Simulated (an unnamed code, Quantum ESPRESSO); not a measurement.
**BaTe (Fm-3m): what goes wrong in a phonon run**

Aim: a sound run on BaTe (Fm-3m), then inputs with one fault each.

Main program and level: Quantum ESPRESSO 7.5; DFT PBE, scalar-relativistic, plane waves, SG15 norm-conserving pseudopotentials.

The database entry behind the starting cell differs from later determinations by our own check (about 2.5 % short), so it need not match the best structure at ambient conditions.

### Step 1. Set-up

Symmetry: Fm-3m, No. 225, cubic system. Conventional cell: a = 7.061 Å, b = 7.061 Å, c = 7.061 Å, α = 90.00°, β = 90.00°, γ = 90.00°. Nearest to Ba lie 6 Te at 3.53 Å. Nearest to Te lie 6 Ba at 3.53 Å. Farther neighbours and most contacts between anions are not listed.

### Step 2. Ground state

Perturbation theory inherits every error of the wavefunctions, so the threshold is set near the limit of the arithmetic. With a gap, occupations are fixed, which also allows the response to an electric field.

scf.in reads:

```
 &control
    calculation='scf',
    prefix='x',
    outdir='./tmp',
    pseudo_dir='./pseudo',
    tprnfor=.true.,
    tstress=.true.,
 /
 &system
    ibrav=2,
    celldm(1)=13.34421366,
    nat=2,
    ntyp=2,
    ecutwfc=60.0,
    occupations='fixed',
    nbnd=15,
 /
 &electrons
    conv_thr=1.0d-12,
    mixing_beta=0.7,
    electron_maxstep=100,
 /
ATOMIC_SPECIES
 Ba    137.3270  Ba.upf
 Te    127.6000  Te.upf
ATOMIC_POSITIONS crystal
 Ba     0.000000000   0.000000000   0.000000000
 Te     0.500000000   0.500000000   0.500000000
K_POINTS automatic
 6 6 6 0 0 0
```

Started as:

```console
> OMP_NUM_THREADS=1 mpirun -n 2 pw.x -nk 2 -in scf.in > scf.out
```

The program printed:

```text
[banners, grids, parts of the stress and lines that vanish by symmetry left out]
Program PWSCF v.7.5
     bravais-lattice index     =            2
     lattice parameter (alat)  =      13.3442  a.u.
[...]
kinetic-energy cutoff     =      60.0000  Ry
     charge density cutoff     =     240.0000  Ry
     scf convergence threshold =      1.0E-12
[...]
Exchange-correlation= PBE
                           (   1   4   3   4   0   0   0)
[...]
48 Sym. Ops., with inversion, found
[...]
number of k points=    16
[...]
End of self-consistent calculation
[...]
highest occupied, lowest unoccupied level (ev):     6.4617    8.1140
!    total energy              =    -226.51297152 Ry
[...]
convergence has been achieved in  10 iterations
[...]
atom    1 type  1   force =     0.00000000    0.00000000    0.00000000
     atom    2 type  2   force =     0.00000000   -0.00000000    0.00000000
     Total force =     0.000000     Total SCF correction =     0.000000
[...]
total   stress  (Ry/bohr**3)                   (kbar)     P=        0.19
[...]
XML data file, charge density, pseudopotentials, collected wavefunctions

   JOB DONE.
```

The job ended after 34 s (2 MPI ranks of Arm Neoverse N1, shared host).

Read from the output:

* volume per atom: 44.01 Å³
* pressure: 0.019 GPa
* gap on the k-mesh: 1.652 eV

The cell stands at 0.019 GPa, close enough for phonons.

### Step 3. Linear response at Γ

At q = 0 one unit cell holds all displacements; symmetry groups them into irreducible representations that are solved one by one. The response to a field gives ε∞ and the Born charges, which polar modes need.

ph.in reads:

```
phonons
 &inputph
    prefix='x',
    outdir='./tmp',
    fildyn='g.dyn',
    tr2_ph=1.0d-18,
    epsil=.true.,
 /
0.000000000 0.000000000 0.000000000
```

Started as:

```console
> OMP_NUM_THREADS=1 mpirun -n 2 ph.x -nk 2 -in ph.in > ph.out
```

The program printed:

```text
[banners, grids, parts of the stress and lines that vanish by symmetry left out]
[banner, memory and clock lines left out]
Program PHONON v.7.5

     ./tmp/x.save/

     IMPORTANT: XC functional enforced from input :
     Exchange-correlation= PBE
                           (   1   4   3   4   0   0   0)
     Any further DFT definition will be discarded
     Please, verify this is what you really want

     G-vector sticks info

     Reading collected, re-writing distributed wavefunctions in ./tmp/

     Number and degeneracy of irreps per q-point
       N         xq(1)         xq(2)         xq(3)   N irreps
       1   0.000000000   0.000000000   0.000000000       2
        3   3

     Calculation of q =    0.0000000   0.0000000   0.0000000

     phonons

     bravais-lattice index     =            2
     lattice parameter (alat)  =      13.3442  a.u.
     unit-cell volume          =     594.0445 (a.u.)^3
     number of atoms/cell      =            2
     number of atomic types    =            2
     kinetic-energy cut-off    =      60.0000  Ry
     charge density cut-off    =     240.0000  Ry
     convergence threshold     =      1.0E-18
     beta                      =       0.7000
     number of iterations used =            4
     Exchange-correlation= PBE
                           (   1   4   3   4   0   0   0)

     celldm(1)=   13.34421  celldm(2)=    0.00000  celldm(3)=    0.00000
     celldm(4)=    0.00000  celldm(5)=    0.00000  celldm(6)=    0.00000

     crystal axes: (cart. coord. in units of alat)
               a(1) = ( -0.5000  0.0000  0.5000 )
               a(2) = (  0.0000  0.5000  0.5000 )
               a(3) = ( -0.5000  0.5000  0.0000 )

     reciprocal axes: (cart. coord. in units 2 pi/alat)
               b(1) = ( -1.0000 -1.0000  1.0000 )
               b(2) = (  1.0000  1.0000  1.0000 )
               b(3) = ( -1.0000  1.0000 -1.0000 )

     Atoms inside the unit cell:

     Cartesian axes

     site n.  atom      mass           positions (alat units)
        1  Ba    137.3270   tau(    1) = (    0.00000    0.00000    0.00000  )
        2  Te    127.6000   tau(    2) = (   -0.50000    0.50000    0.50000  )

     Computing dynamical matrix for
                    q = (   0.0000000   0.0000000   0.0000000 )

     49 Sym.Ops. (with q -> -q+G )

     G cutoff = 1082.5239  (  37309 G-vectors)     FFT grid: ( 48, 48, 48)
     number of k points=    16
                       cart. coord. in units 2pi/alat
        k(    1) = (   0.0000000   0.0000000   0.0000000), wk =   0.0092593
        k(    2) = (  -0.1666667   0.1666667  -0.1666667), wk =   0.0740741
        k(    3) = (  -0.3333333   0.3333333  -0.3333333), wk =   0.0740741
        [... further k-points left out ...]

     PseudoPot. # 1 for Ba read from file:
     ./pseudo/Ba.upf
     Pseudo is Norm-conserving, Zval = 10.0
     Using radial grid of  602 points,  8 beta functions with:
                l(1) =   0
                l(2) =   0
                l(3) =   1
                l(4) =   1
                l(5) =   2
                l(6) =   2
                l(7) =   3
                l(8) =   3

     PseudoPot. # 2 for Te read from file:
     ./pseudo/Te.upf
     Pseudo is Norm-conserving, Zval = 16.0
     Using radial grid of  602 points,  6 beta functions with:
                l(1) =   0
                l(2) =   0
                l(3) =   1
                l(4) =   1
                l(5) =   2
                l(6) =   2

     Mode symmetry, O_h (m-3m)  point group:

     Electric field:
     Dielectric constant
     Born effective charges as d Force / d E

     Atomic displacements:
     There are    2 irreducible representations

     Representation     1      3 modes -  To be done

     Representation     2      3 modes -  To be done

     Alpha used in Ewald sum =   2.3000

     Electric Fields Calculation

      thresh= 1.000E-02 alpha_mix =  0.700 |ddv_scf|^2 =  1.280E-07

      thresh= 3.578E-05 alpha_mix =  0.700 |ddv_scf|^2 =  2.766E-08

      thresh= 1.663E-05 alpha_mix =  0.700 |ddv_scf|^2 =  1.275E-09

      thresh= 3.571E-06 alpha_mix =  0.700 |ddv_scf|^2 =  1.284E-10

      thresh= 1.133E-06 alpha_mix =  0.700 |ddv_scf|^2 =  5.671E-12

      thresh= 2.381E-07 alpha_mix =  0.700 |ddv_scf|^2 =  1.527E-14

      thresh= 1.236E-08 alpha_mix =  0.700 |ddv_scf|^2 =  6.720E-16

      thresh= 2.592E-09 alpha_mix =  0.700 |ddv_scf|^2 =  4.136E-18

      thresh= 2.034E-10 alpha_mix =  0.700 |ddv_scf|^2 =  5.035E-19

     End of electric fields calculation

          Dielectric constant in cartesian axis

          (       5.983421499      -0.000000000      -0.000000000 )
          (      -0.000000000       5.983421499       0.000000000 )
          (      -0.000000000       0.000000000       5.983421499 )

          Effective charges (d Force / dE) in cartesian axis without acoustic sum rule applied (asr)

           atom    1  Ba    Mean Z*:        2.59006
      Ex  (        2.59006        0.00000       -0.00000 )
      Ey  (       -0.00000        2.59006       -0.00000 )
      Ez  (       -0.00000        0.00000        2.59006 )
           atom    2  Te    Mean Z*:       -2.60992
      Ex  (       -2.60992       -0.00000       -0.00000 )
      Ey  (       -0.00000       -2.60992        0.00000 )
      Ez  (       -0.00000        0.00000       -2.60992 )

          Effective charges Sum: Mean:       -0.01985
             -0.01985       -0.00000       -0.00000
             -0.00000       -0.01985        0.00000
             -0.00000        0.00000       -0.01985

          Effective charges (d Force / dE) in cartesian axis with asr applied:
           atom    1  Ba    Mean Z*:        2.59999
      E*x (        2.59999        0.00000        0.00000 )
      E*y (        0.00000        2.59999       -0.00000 )
      E*z (        0.00000       -0.00000        2.59999 )
           atom    2  Te    Mean Z*:       -2.59999
      E*x (       -2.59999       -0.00000       -0.00000 )
      E*y (       -0.00000       -2.59999        0.00000 )
      E*z (       -0.00000        0.00000       -2.59999 )

     Representation #   1 modes #   1   2   3

     Self-consistent Calculation

      thresh= 1.000E-02 alpha_mix =  0.700 |ddv_scf|^2 =  2.000E-06

      thresh= 1.414E-04 alpha_mix =  0.700 |ddv_scf|^2 =  8.304E-07

      thresh= 9.113E-05 alpha_mix =  0.700 |ddv_scf|^2 =  6.128E-10

      thresh= 2.475E-06 alpha_mix =  0.700 |ddv_scf|^2 =  4.045E-11

      thresh= 6.360E-07 alpha_mix =  0.700 |ddv_scf|^2 =  4.845E-13

[...]
End of self-consistent calculation

     Convergence has been achieved

     Representation #   2 modes #   4   5   6

     Self-consistent Calculation

[...]
thresh= 2.141E-05 alpha_mix =  0.700 |ddv_scf|^2 =  3.894E-10

      thresh= 1.973E-06 alpha_mix =  0.700 |ddv_scf|^2 =  1.205E-11

      thresh= 3.472E-07 alpha_mix =  0.700 |ddv_scf|^2 =  1.430E-13

      thresh= 3.781E-08 alpha_mix =  0.700 |ddv_scf|^2 =  3.053E-15

      thresh= 5.525E-09 alpha_mix =  0.700 |ddv_scf|^2 =  5.488E-17

      thresh= 7.408E-10 alpha_mix =  0.700 |ddv_scf|^2 =  2.430E-18

      thresh= 1.559E-10 alpha_mix =  0.700 |ddv_scf|^2 =  4.231E-20

     End of self-consistent calculation

     Convergence has been achieved

     Number of q in the star =    1
     List of q in the star:
          1   0.000000000   0.000000000   0.000000000

          Dielectric constant in cartesian axis

          (       5.983421499      -0.000000000      -0.000000000 )
          (      -0.000000000       5.983421499       0.000000000 )
          (      -0.000000000       0.000000000       5.983421499 )

          Effective charges (d Force / dE) in cartesian axis without acoustic sum rule applied (asr)

           atom    1  Ba    Mean Z*:        2.59006
      Ex  (        2.59006        0.00000       -0.00000 )
      Ey  (       -0.00000        2.59006       -0.00000 )
      Ez  (       -0.00000        0.00000        2.59006 )
           atom    2  Te    Mean Z*:       -2.60992
      Ex  (       -2.60992       -0.00000       -0.00000 )
      Ey  (       -0.00000       -2.60992        0.00000 )
      Ez  (       -0.00000        0.00000       -2.60992 )

          Effective charges Sum: Mean:       -0.01985
             -0.01985       -0.00000       -0.00000
             -0.00000       -0.01985        0.00000
             -0.00000        0.00000       -0.01985

          Effective charges (d Force / dE) in cartesian axis with asr applied:
           atom    1  Ba    Mean Z*:        2.59999
      E*x (        2.59999        0.00000        0.00000 )
      E*y (        0.00000        2.59999       -0.00000 )
      E*z (        0.00000       -0.00000        2.59999 )
           atom    2  Te    Mean Z*:       -2.59999
      E*x (       -2.59999       -0.00000       -0.00000 )
      E*y (       -0.00000       -2.59999        0.00000 )
      E*z (       -0.00000        0.00000       -2.59999 )

     Diagonalizing the dynamical matrix

     q = (    0.000000000   0.000000000   0.000000000 )

 **************************************************************************
     freq (    1) =      -0.294280 [THz] =      -9.816115 [cm-1]
     freq (    2) =      -0.294280 [THz] =      -9.816115 [cm-1]
     freq (    3) =      -0.294280 [THz] =      -9.816115 [cm-1]
     freq (    4) =       2.629974 [THz] =      87.726481 [cm-1]
     freq (    5) =       2.629974 [THz] =      87.726481 [cm-1]
     freq (    6) =       2.629974 [THz] =      87.726481 [cm-1]
 **************************************************************************

     Mode symmetry, O_h (m-3m)  point group:

     freq (   1-   3) =         -9.8  [cm-1]   --> T_1u G_15  G_4- I
     freq (   4-   6) =         87.7  [cm-1]   --> T_1u G_15  G_4- I
```

Elapsed: 12 min, on 2 MPI ranks; 21 min of CPU time.

Numbers from this step:

| Quantity | Value |
| --- | --- |
| miss of the charge sum rule | 0.01986 e |
| largest acoustic frequency at the zone centre before the sum rule | -9.82 cm⁻¹ |
| highest optical zone-centre mode (no LO-TO term) | 87.73 cm⁻¹ |
| lowest optical zone-centre mode | 87.73 cm⁻¹ |
| mean high-frequency dielectric constant | 5.983 |
| largest Born charge in size (third of the trace) | 2.610 e |

Born charge (rows field, columns displacement), before the sum rule (e), principal values of the symmetric part by kind of site:

| atom | atoms with these values | low | middle | high | mean |
| --- | --- | --- | --- | --- | --- |
| Ba1 | 1 | 2.59 | 2.59 | 2.59 | 2.59 |
| Te2 | 1 | -2.61 | -2.61 | -2.61 | -2.61 |

In full for Te2:

```
-2.61  0.00  0.00
 0.00 -2.61  0.00
 0.00  0.00 -2.61
```

High-frequency dielectric tensor:

```
5.98 0.00 0.00
0.00 5.98 0.00
0.00 0.00 5.98
```

The acoustic modes at Γ come out as far as 9.8 cm⁻¹ from zero, where they should vanish, a small numerical error; the Born charges miss their sum rule by 0.020 e, which is good.

### Step 4. Self-consistent run for the response: a cutoff typed in eV

scf.in: that of step 2 with these lines changed.

```diff
@@ -13,3 +13,3 @@
     ntyp=2,
-    ecutwfc=60.0,
+    ecutwfc=816,
     occupations='fixed',
@@ -18,5 +18,5 @@
  &electrons
-    conv_thr=1.0d-12,
+    conv_thr=1.0d-10,
     mixing_beta=0.7,
-    electron_maxstep=100,
+    electron_maxstep=60,
  /
```

Started as:

```console
> OMP_NUM_THREADS=1 mpirun -n 2 pw.x -nk 2 -in scf.in > scf.out
```

The program printed:

```text
[banners, grids, parts of the stress and lines that vanish by symmetry left out]
[banner, memory and clock lines left out]
Program PWSCF v.7.5

     G-vector sticks info

     bravais-lattice index     =            2
     lattice parameter (alat)  =      13.3442  a.u.
     unit-cell volume          =     594.0445 (a.u.)^3
     number of atoms/cell      =            2
     number of atomic types    =            2
     number of electrons       =        26.00
     number of Kohn-Sham states=           15
     kinetic-energy cutoff     =     816.0000  Ry
     charge density cutoff     =    3264.0000  Ry
     scf convergence threshold =      1.0E-10
     mixing beta               =       0.7000
     number of iterations used =            8  plain     mixing
     Exchange-correlation= PBE
                           (   1   4   3   4   0   0   0)

     celldm(1)=  13.344214  celldm(2)=   0.000000  celldm(3)=   0.000000
     celldm(4)=   0.000000  celldm(5)=   0.000000  celldm(6)=   0.000000

     crystal axes: (cart. coord. in units of alat)
               a(1) = (  -0.500000   0.000000   0.500000 )
               a(2) = (   0.000000   0.500000   0.500000 )
               a(3) = (  -0.500000   0.500000   0.000000 )

     reciprocal axes: (cart. coord. in units 2 pi/alat)
               b(1) = ( -1.000000 -1.000000  1.000000 )
               b(2) = (  1.000000  1.000000  1.000000 )
               b(3) = ( -1.000000  1.000000 -1.000000 )

     PseudoPot. # 1 for Ba read from file:
     ./pseudo/Ba.upf
     Pseudo is Norm-conserving, Zval = 10.0

     PseudoPot. # 2 for Te read from file:
     ./pseudo/Te.upf
     Pseudo is Norm-conserving, Zval = 16.0

     atomic species   valence    mass     pseudopotential
     Ba               10.00   137.32700     Ba( 1.00)
     Te               16.00   127.60000     Te( 1.00)

     48 Sym. Ops., with inversion, found

   Cartesian axes

     site n.     atom                  positions (alat units)
         1        Ba     tau(   1) = (   0.0000000   0.0000000   0.0000000  )
         2        Te     tau(   2) = (  -0.5000000   0.5000000   0.5000000  )

     number of k points=    16
                       cart. coord. in units 2pi/alat
        k(    1) = (   0.0000000   0.0000000   0.0000000), wk =   0.0092593
        k(    2) = (  -0.1666667   0.1666667  -0.1666667), wk =   0.0740741
        k(    3) = (  -0.3333333   0.3333333  -0.3333333), wk =   0.0740741
        [... further k-points left out ...]

     Dense  grid:  1869897 G-vectors     FFT dimensions: ( 180, 180, 180)

     Initial potential from superposition of free atoms

     starting charge      25.5694, renormalised to      26.0000
     Starting wfcs are random

     per-process dynamical memory:  1521.1 Mb

     Self-consistent Calculation

     iteration #  1     ecut=   816.00 Ry     beta= 0.70
     Davidson diagonalization with overlap
```

It took 90 s on 2 MPI ranks.

The run was cut off at its time limit.

The fault: a cutoff typed in eV.

pw.x reads Rydberg, so the basis is 13.6 times higher in energy and about 50 times larger than meant.

### Step 5. Linear response at Γ: too few response iterations

It starts from a fresh copy of the ground state of step 2.

ph.in reads:

```
phonons
 &inputph
    prefix='x',
    outdir='./tmp',
    fildyn='b.dyn',
    tr2_ph=1.0d-18,
    epsil=.true.,
    niter_ph=3,
 /
0.000000000 0.000000000 0.000000000
```

Started as:

```console
> OMP_NUM_THREADS=1 mpirun -n 2 ph.x -nk 2 -in ph.in > ph.out
```

The program printed:

```text
[banners, grids, parts of the stress and lines that vanish by symmetry left out]
[banner, memory and clock lines left out]
Program PHONON v.7.5

[...]
Exchange-correlation= PBE
                           (   1   4   3   4   0   0   0)
[...]
kinetic-energy cut-off    =      60.0000  Ry
     charge density cut-off    =     240.0000  Ry
     convergence threshold     =      1.0E-18
[...]
Exchange-correlation= PBE
                           (   1   4   3   4   0   0   0)
[...]
q = (   0.0000000   0.0000000   0.0000000 )
     49 Sym.Ops. (with q -> -q+G )
     G cutoff = 1082.5239  (  37309 G-vectors)     FFT grid: ( 48, 48, 48)
     number of k points=    16
[...]
Mode symmetry, O_h (m-3m)  point group:
[...]
Dielectric constant
[...]
End of electric fields calculation
```

Elapsed: 1.8 min, on 2 MPI ranks.

The run ended with an error.

The fault: too few response iterations.

The loop was cut before tr2_ph was met; niter_ph has to be raised, or the run recovered.

### Step 6. What came out

```yaml
a_cutoff_typed_in_ev_pw_x: cut off at the time limit
too_few_response_iterations_ph_x: stopped with an error
```

In words: With too few response iterations the run ends without a converged result. With a cutoff typed in eV the run met its time limit without a result.

[Host names and launcher messages were left out of these logs when they were recorded.]

[Logs are printed without paths, hosts, clocks, repeated set-up lines and the standing remarks that a program may print on its own settings, such as how far it seeks lower states.]

[Hosts, paths, dates, database ids (printed as entryN), source tags and the programs' standing remarks are cut or masked in the printed files.]
